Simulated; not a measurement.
# SrHfO3 (P4mm): G0W0 under other settings

Aim: change settings of a G0W0 run on SrHfO3 (P4mm) and see what moves.

Main program and level: unnamed code; G0W0 on LDA, plane waves, PAW; PAW set soft_1.

**1. Starting point**

The structure is tetragonal, space group P4mm (No. 99). Conventional cell: a = 4.138 Å, b = 4.138 Å, c = 4.147 Å, α = 90.00°, β = 90.00°, γ = 90.00°. Sr has 12 O at 2.82 to 3.05 Å nearest. Hf has 6 O at 2.04 to 2.10 Å nearest. O has 2 Hf at 2.07 Å and 4 Sr at 2.82 to 3.05 Å nearest. O has 2 Hf at 2.04 to 2.10 Å and 4 Sr at 2.93 Å nearest. Farther neighbours and most contacts between anions are not listed.

The cell and positions are those that the Materials Project relaxed with its own functionals (PBE, PBE+U or r2SCAN), kept fixed. Spin-orbit coupling is left out unless a step names it.

**2. The base run: 4×4×4 mesh, 92 empty bands, screening to 69 eV, PAW set soft_1 files**

Now the one-shot GW correction: screening in the RPA, then the self-energy of the levels asked for. This step takes PAW set soft_1 files.

input.yaml

```yaml
crystal:
  lattice:
    - [4.138109, 0.0, 0.0]
    - [0.0, 4.138109, 0.0]
    - [0.0, 0.0, 4.146736]
  atoms:
    - { symbol: Sr, position: [0.5, 0.5, 0.514816] }
    - { symbol: Hf, position: [0.0, 0.0, 0.992819] }
    - { symbol: O, position: [0.5, 0.0, 0.975217] }
    - { symbol: O, position: [0.0, 0.5, 0.975217] }
    - { symbol: O, position: [0.0, 0.0, 0.485932] }
kpoints:
  mp_grid: { grid: [4, 4, 4] }
hamiltonian:
  xc: lda
  pseudopotentials: { kind: paw, paw: { folder: soft_1 }, xc_functional: pbe }
scf:
  occupations: { method: fixed }
gw:
  n_empty_bands: 92
  ecut_chi: 69
  qp_bands: [v2, c2]
  qp_kpoints: band_edges
  screening: { model: contour_deformation }
```

Started as:

```bash
> dft run input.yaml --threads 3 --pin off --max-ram 92160MiB --backend cuda --events-out ev --progress --plain --runs-dir out --devices 1 --max-vram 13GiB
```

Numbers of over 12 decimals in the logs are rounded to 6 here.

What it wrote:

```text
GPUs: using 1 of 1 available (devices: 1).
Engine: dft, x86_64-unknown-linux-gnu
Pseudopotentials: kind: paw
Pseudopotential: Sr, paw, valence charge 10, recommended cutoff 420 eV (normal), soft_1/Sr.paw
Pseudopotential: Hf, paw, valence charge 26, recommended cutoff 420 eV (normal), soft_1/Hf.paw
Pseudopotential: O, paw, valence charge 6, recommended cutoff 420 eV (normal), soft_1/O.paw
Functional definition: SPW92
  exchange = slater_x
  correlation = pw_c
device memory: the entry about to start is reckoned to put 1.1 GiB on a device that reports 55.1 GiB free (of which the cap on the GPU budget leaves the run 13.0 GiB)
GPU FFT provider: cuFFT
GPU libraries: cuBLAS 13.8.2, cuFFT 12.4.0, cuSOLVER 12.3.4
Crystal: 5 atoms, lattice volume = 71.008 Å³
Basis set: ecut = 420 eV, 1357 PW (Γ)
Bands: 33, of which v1, the nominal top of the filled ones, is band 27 counted from 1 (26 counted from 0)
Symmetry: 8 space group operations
Space group: P4mm (ITA 99), of the structure as read, at distance tolerance 4.1e-5 Å
k-points: 18 of 64 (time reversal used)
Non-local potential: Sr, projectors of the file, l = 0: 3, l = 1: 2, l = 2: 2
Non-local potential: Hf, projectors of the file, l = 0: 3, l = 1: 2, l = 2: 2, l = 3: 3
Non-local potential: O, projectors of the file, l = 0: 2, l = 1: 2, l = 2: 1
PAW form: soft (Blöchl's): semilocal exchange-correlation on the pseudo side does not see the compensation charge
PAW frozen core: Sr, regenerated for the run's functional, and the local potential with it (the file was generated under x = pbe(κ = 0.804, μ = 0.219515), c = pbe(β = 0.066725))
PAW frozen core: Hf, regenerated for the run's functional, and the local potential with it (the file was generated under x = pbe(κ = 0.804, μ = 0.219515), c = pbe(β = 0.066725))
PAW frozen core: O, regenerated for the run's functional, and the local potential with it (the file was generated under x = pbe(κ = 0.804, μ = 0.219515), c = pbe(β = 0.066725))
PAW one-centre angular grid: Sr, 110 points (default); XC on 64 Gauss nodes
PAW one-centre angular grid: Hf, 590 points (default); XC on 64 Gauss nodes
PAW one-centre angular grid: O, 110 points (default); XC on 64 Gauss nodes
Initial density: superposition of atomic densities (chi_scale 0.1, normalization cell, long waves kept (reshape's long-wave potential 0.00 eV rms))
Initial wavefunctions: pseudopotential atomic-orbital guess
GPU buffer pool allocated for 27000 grid points (all kernels)
GPU transforms: local potential and band sums: pruned to the plane-wave sphere, on 27×27×27
Functional: x = slater, c = lda
SCF iter   1: F=—  HF=-20598.484771 eV  |F-HF|=—  |Δ(HF+E_count)|=         —  Δρ=9.27e-2  dr2=5.08e0  ethr=3.10e-3  ⟨swp⟩=5.2  Hψ=2218  notcnv=0  defer=58
[...]
E_vxc        = -682.453011  (∫ρ·V_xc dr)
  E_paw        = -10506.151594  (= ΣΔE_a)
  E_vpaw       = -252.104448  (= ΣTr[D̂ρ^β])
  E_aug_tail   = 0.002435  (compensation charges beyond the density's cutoff)
  E_ewald      = -5823.372846
  E_core_change = 3.041987  (= ΣΔE_core)
  E_smearing   = -0.000000  (= −TS)
  E_closure    = -0.000000  (closes the sum)
  Σ components = -20597.068840   (vs F -20597.068840, Δ=0.00e0)
--- Band table (eV; the first three rows and the last of 18) ---
  k-point 0: bands = [... 23 lower, 8.7736, 9.4913, 9.4913, 9.5152, 13.3471, 13.4256, 13.4256, 14.0701, ... 2 higher]
  k-point 1: bands = [... 23 lower, 8.2629, 8.4143, 9.3743, 9.3743, 13.5792, 14.6691, 14.6691, 15.1727, ... 2 higher]
  k-point 2: bands = [... 23 lower, 7.7884, 8.1203, 9.3116, 9.3116, 13.8728, 16.0997, 16.1312, 16.1312, ... 2 higher]
  k-point 17: bands = [... 23 lower, 6.3032, 9.7142, 9.7404, 9.7404, 15.8641, 15.8641, 15.8807, 17.4398, ... 2 higher]
--- G₀W₀: contour deformation, 6 samples at zero and on the imaginary axis and 1 off it, 64 q-points, 92 empty bands' worth ---
  eigenvalues of the whole cell's RPA ε∞ on this k-mesh (on a slab, of 1 + 4πα/V) = 4.4534, 4.4534, 4.4535; static W/v taken at q = 0 is 0.224546
  bands read: the sum over 119 bands ends inside a degenerate multiplet in 2 slots, whose members it reads at an even weight; the widest, k=15: bands 119 to 120 (counted from 1) at 1/2 each
  gw.qp_kpoints: band_edges: 12 of 18 stored k-points solved, in 1 pass; an edge of the gap read off the rows below is read off those points alone
    valence top: of the k-points left out ik 7 came nearest to being solved in a further pass, in band 27 (counted from 1, as in the quasiparticle table): it holds the edge there only if its correction is more favourable than any solved in that band by at least 0.510 eV; those differ by 0.093 eV
    conduction bottom: of the k-points left out ik 4 came nearest to being solved in a further pass, in band 28 (counted from 1, as in the quasiparticle table): it holds the edge there only if its correction is more favourable than any solved in that band by at least 1.369 eV; those differ by 0.331 eV
    ik  band        ε_KS         Σx   Σc(E_QP)       V_xc       Z   E_QP_lin       E_QP  E_QP is
     0    26      9.4913   -27.6166     4.8461   -22.4735  0.7657     9.1933     9.1943  root
     0    27      9.5152   -27.7338     4.8713   -22.5597  0.7659     9.2114     9.2125  root
     0    28     13.3471    -9.7448    -4.2711   -15.5256  0.8266    14.8786    14.8566  root
     0    29     13.4256    -9.8660    -4.2427   -15.6226  0.8258    14.9617    14.9396  root
     1    26      9.3743   -27.5753     4.8717   -22.3920  0.7654     9.0616     9.0628  root
     1    27      9.3743   -27.5753     4.8717   -22.3920  0.7654     9.0616     9.0628  root
     1    28     13.5792   -10.0379    -4.3402   -15.9184  0.8243    15.1432    15.1195  root
     1    29     14.6691   -11.3845    -4.2468   -17.2664  0.8108    16.3345    16.3041  root
[...]
17    26      9.7404   -25.5955     4.6616   -20.6954  0.7589     9.5013     9.5020  root
    17    27      9.7404   -25.5955     4.6616   -20.6954  0.7589     9.5013     9.5020  root
    17    28     15.8641    -7.5520    -4.3819   -13.4330  0.8298    17.3876    17.3632  root
    17    29     15.8641    -7.5520    -4.3819   -13.4330  0.8298    17.3876    17.3632  root
[key lines of the parts left out:]
SCF converged after 10 iterations
Free energy (F): -20597.068840 eV
Fermi energy:    9.740438 eV
```

It took 15 s on 1 × NVIDIA H100 80GB HBM3 (shared by 6 runs) with 3 threads of AMD EPYC 7R13 (Zen 3), shared host; peak memory 1.1 GiB.

In the SCF lines HF is the Harris–Foulkes energy and dr2 the Hartree energy of the density residual, in eV; the loop may stop once dr2 is under the threshold and the program's other checks hold. Hψ counts applications of the Hamiltonian.

Numbers from this step:

| Property | Result |
| --- | --- |
| bands summed | 119 |
| RPA ε∞ on this mesh (eigenvalues) | 4.453, 4.453, 4.453 |
| plane waves in the screening matrix | 81 |
| q-points in the mesh | 64 |
| G0W0 gap on the mesh | 5.355 eV |
| k of the valence top | -0.5, -0.5, -0.5 |
| k of the conduction bottom | 0, 0, 0 |
| starting gap on the mesh | 3.607 eV |
| Z at the valence top | 0.7589 |
| Z at the conduction bottom | 0.8266 |
| least direct G0W0 gap on the computed points | 5.644 eV |

The gap on the mesh goes from 3.61 eV to 5.35 eV, a correction of +1.75 eV. Between the two edge states, bare exchange in place of the xc potential would open the gap by 10.68 eV, and correlation takes back 8.93 eV.

**3. Variant: fewer bands**

input.yaml, as its differences from that of step 2:

```diff
@@ -19,4 +19,4 @@
 gw:
-  n_empty_bands: 92
-  ecut_chi: 69
+  n_empty_bands: 53
+  ecut_chi: 100
   qp_bands: [v2, c2]
```

What it wrote:

```text
GPUs: using 1 of 1 available (devices: 1).
[...]
GPU FFT provider: cuFFT
GPU libraries: cuBLAS 13.8.2, cuFFT 12.4.0, cuSOLVER 12.3.4
Crystal: 5 atoms, lattice volume = 71.008 Å³
Basis set: ecut = 420 eV, 1357 PW (Γ)
Bands: 33, of which v1, the nominal top of the filled ones, is band 27 counted from 1 (26 counted from 0)
Symmetry: 8 space group operations
[...]
k-points: 18 of 64 (time reversal used)
[...]
GPU buffer pool allocated for 27000 grid points (all kernels)
[...]
SCF iter   1: F=—  HF=-20598.484771 eV  |F-HF|=—  |Δ(HF+E_count)|=         —  Δρ=9.27e-2  dr2=5.08e0  ethr=3.10e-3  ⟨swp⟩=5.2  Hψ=2218  notcnv=0  defer=58
[...]
SCF iter  10: F=-20597.068840 eV  HF=-20597.068840 eV  |F-HF|=1.19e-8  |Δ(HF+E_count)|=   4.17e-7  Δρ=9.01e-6  dr2=4.57e-8  ethr=1.85e-10  ⟨swp⟩=11.1  Hψ=2973  notcnv=0
SCF 1 converged in 10 iterations: F = -20597.068840 eV  dr2 = 4.57e-8
[...]
NSCF: frozen V_eff on 18 k-points
[...]
G₀W₀ screening: q 1/18
[... further progress lines ...]
SCF converged after 10 iterations
Free energy (F): -20597.068840 eV
[...]
Internal energy: -20597.068840 eV  (E = F + TS)
E sigma→0 (E₀):  -20597.068840 eV
Fermi energy:    9.740438 eV
[...]
--- Band table (eV; the first three rows and the last of 18) ---
  k-point 0: bands = [... 23 lower, 8.7736, 9.4913, 9.4913, 9.5152, 13.3471, 13.4256, 13.4256, 14.0701, ... 2 higher]
  k-point 1: bands = [... 23 lower, 8.2629, 8.4143, 9.3743, 9.3743, 13.5792, 14.6691, 14.6691, 15.1727, ... 2 higher]
  k-point 2: bands = [... 23 lower, 7.7884, 8.1203, 9.3116, 9.3116, 13.8728, 16.0997, 16.1312, 16.1312, ... 2 higher]
  k-point 17: bands = [... 23 lower, 6.3032, 9.7142, 9.7404, 9.7404, 15.8641, 15.8641, 15.8807, 17.4398, ... 2 higher]
[...]
0    26      9.4913   -27.6166     4.9892   -22.4735  0.7637     9.3371     9.3374  root
     0    27      9.5152   -27.7338     5.0173   -22.5597  0.7637     9.3581     9.3584  root
     0    28     13.3471    -9.7448    -3.9297   -15.5256  0.8274    15.2328    15.1979  root
     0    29     13.4256    -9.8660    -3.9091   -15.6226  0.8266    15.3078    15.2730  root
     1    26      9.3743   -27.5753     5.0153   -22.3920  0.7636     9.2059     9.2063  root
     1    27      9.3743   -27.5753     5.0153   -22.3920  0.7636     9.2059     9.2063  root
     1    28     13.5792   -10.0379    -3.9947   -15.9184  0.8251    15.5026    15.4650  root
     1    29     14.6691   -11.3845    -3.9341   -17.2664  0.8105    16.6626    16.6169  root
[...]
17    26      9.7404   -25.5955     4.8305   -20.6954  0.7554     9.6709     9.6709  root
    17    27      9.7404   -25.5955     4.8305   -20.6954  0.7554     9.6709     9.6709  root
    17    28     15.8641    -7.5520    -4.0717   -13.4330  0.8312    17.7104    17.6735  root
    17    29     15.8641    -7.5520    -4.0717   -13.4330  0.8312    17.7104    17.6735  root
```

Wall time 15 s (1 × NVIDIA H100 80GB HBM3 (shared by 6 runs) with 3 threads); peak memory 1.1 GiB.

Against the base:

```tsv
setting	base	variant
empty bands	92	53
screening cutoff (eV)	69	100
```

```tsv
quantity	variant	base
starting gap on the mesh	3.607	3.607
G0W0 gap on the mesh	5.527	5.355
least direct G0W0 gap on the computed points	5.840	5.644
Z at the valence top	0.755	0.759
Z at the conduction bottom	0.827	0.827
```

**4. Variant: no symmetry**

input.yaml, as its differences from that of step 3:

```diff
@@ -11,2 +11,3 @@
     - { symbol: O, position: [0.0, 0.0, 0.485932] }
+  symmetry: { detect: false }
 kpoints:
@@ -19,4 +20,4 @@
 gw:
-  n_empty_bands: 53
-  ecut_chi: 100
+  n_empty_bands: 74
+  ecut_chi: 60
   qp_bands: [v2, c2]
```

What it wrote:

```text
GPUs: using 1 of 1 available (devices: 1).
[...]
GPU FFT provider: cuFFT
GPU libraries: cuBLAS 13.8.2, cuFFT 12.4.0, cuSOLVER 12.3.4
Crystal: 5 atoms, lattice volume = 71.008 Å³
Basis set: ecut = 420 eV, 1357 PW (Γ)
Bands: 33, of which v1, the nominal top of the filled ones, is band 27 counted from 1 (26 counted from 0)
Symmetry: 1 space group operations
k-points: 36 of 64 (time reversal used)
[...]
GPU buffer pool allocated for 27000 grid points (all kernels)
[...]
SCF iter   1: F=—  HF=-20598.484697 eV  |F-HF|=—  |Δ(HF+E_count)|=         —  Δρ=9.27e-2  dr2=5.08e0  ethr=3.10e-3  ⟨swp⟩=5.1  Hψ=4457  notcnv=0  defer=115
[...]
SCF iter  10: F=-20597.068840 eV  HF=-20597.068840 eV  |F-HF|=1.22e-8  |Δ(HF+E_count)|=   4.10e-7  Δρ=9.01e-6  dr2=4.56e-8  ethr=1.85e-10  ⟨swp⟩=10.9  Hψ=5986  notcnv=0
SCF 1 converged in 10 iterations: F = -20597.068840 eV  dr2 = 4.56e-8
[...]
G₀W₀ screening: q 1/36
[... further progress lines ...]
SCF converged after 10 iterations
Free energy (F): -20597.068840 eV
[...]
Internal energy: -20597.068840 eV  (E = F + TS)
E sigma→0 (E₀):  -20597.068840 eV
Fermi energy:    9.740439 eV
[...]
--- Band table (eV; the first three rows and the last of 36) ---
  k-point 0: bands = [... 23 lower, 8.7736, 9.4913, 9.4913, 9.5153, 13.3471, 13.4256, 13.4256, 14.0701, ... 2 higher]
  k-point 1: bands = [... 23 lower, 8.2629, 8.4143, 9.3743, 9.3743, 13.5792, 14.6691, 14.6691, 15.1727, ... 2 higher]
  k-point 2: bands = [... 23 lower, 7.7884, 8.1203, 9.3116, 9.3116, 13.8728, 16.0997, 16.1312, 16.1312, ... 2 higher]
  k-point 35: bands = [... 23 lower, 6.3032, 9.7142, 9.7404, 9.7404, 15.8641, 15.8641, 15.8807, 17.4398, ... 2 higher]
[...]
0    26      9.4913   -27.6166     4.8912   -22.4735  0.7673     9.2386     9.2393  root
     0    27      9.5153   -27.7338     4.9221   -22.5597  0.7672     9.2625     9.2633  root
     0    28     13.3471    -9.7448    -4.1839   -15.5256  0.8276    14.9688    14.9439  root
     0    29     13.4256    -9.8660    -4.1597   -15.6226  0.8268    15.0474    15.0225  root
     1    26      9.3743   -27.5753     4.9166   -22.3920  0.7669     9.1067     9.1076  root
     1    27      9.3743   -27.5753     4.9166   -22.3920  0.7669     9.1067     9.1076  root
     1    28     13.5792   -10.0379    -4.2509   -15.9184  0.8254    15.2356    15.2087  root
     1    29     14.6691   -11.3845    -4.1633   -17.2664  0.8122    16.4217    16.3877  root
[...]
35    26      9.7404   -25.5955     4.7072   -20.6954  0.7608     9.5471     9.5475  root
    35    27      9.7404   -25.5955     4.7072   -20.6954  0.7608     9.5471     9.5475  root
    35    28     15.8641    -7.5520    -4.3115   -13.4330  0.8306    17.4607    17.4336  root
    35    29     15.8641    -7.5520    -4.3115   -13.4330  0.8306    17.4607    17.4336  root
```

It took 37 s on 1 × NVIDIA H100 80GB HBM3 (shared by 6 runs) with 3 threads; peak memory 1.1 GiB.

The G0W0 gap on the mesh is 5.396 eV.

Against the base:

```tsv
setting	base	variant
empty bands	92	74
screening cutoff (eV)	69	60
symmetry detection	-	false
```

```tsv
quantity	variant	base
starting gap on the mesh	3.607	3.607
G0W0 gap on the mesh	5.396	5.355
least direct G0W0 gap on the computed points	5.681	5.644
Z at the valence top	0.761	0.759
Z at the conduction bottom	0.828	0.827
```

**5. Results**

* base: 5.35 eV, 15 s
* fewer bands: 5.53 eV, 15 s
* no symmetry: 5.40 eV, 37 s

What this shows: Fewer bands: the gap moves by +0.17 eV; such settings are too crude to quote. The variant differs from the base in empty bands and screening cutoff together, so the change can't be laid to one of them. No symmetry: the gap moves by +0.04 eV and the time by a factor of 2.5. The variant differs from the base in empty bands, screening cutoff and symmetry detection together, so the change can't be laid to one of them. Symmetry itself changes the cost, not the physics. All runs here use a coarse mesh and modest cutoffs; they test settings and are not final values. The 4×4×4 mesh is coarse for this cell (its supercell is 17 Å along the shortest edge). The RPA ε∞ on it, from the LDA start, is 4.45; such meshes misread the long-range screening, most where the gap is narrow. The many-body steps are scalar-relativistic: spin-orbit coupling is not in them.

[Paths, hosts, dates, memory and timing lines, banners, echoed tables and standing remarks are left out of the program output.]

[Logs are printed without paths, hosts, clocks, repeated set-up lines and the standing remarks that a program may print on its own settings, such as how far it seeks lower states.]

[Runs of the session that timed out or met a known fault of the program may be left out.]

[Cells called generated may have been cut or substituted from an entry of the Crystallography Open Database or the Materials Project.]

[Hosts, paths, dates, database ids (printed as entryN), source tags and the programs' standing remarks are cut or masked in the printed files.]
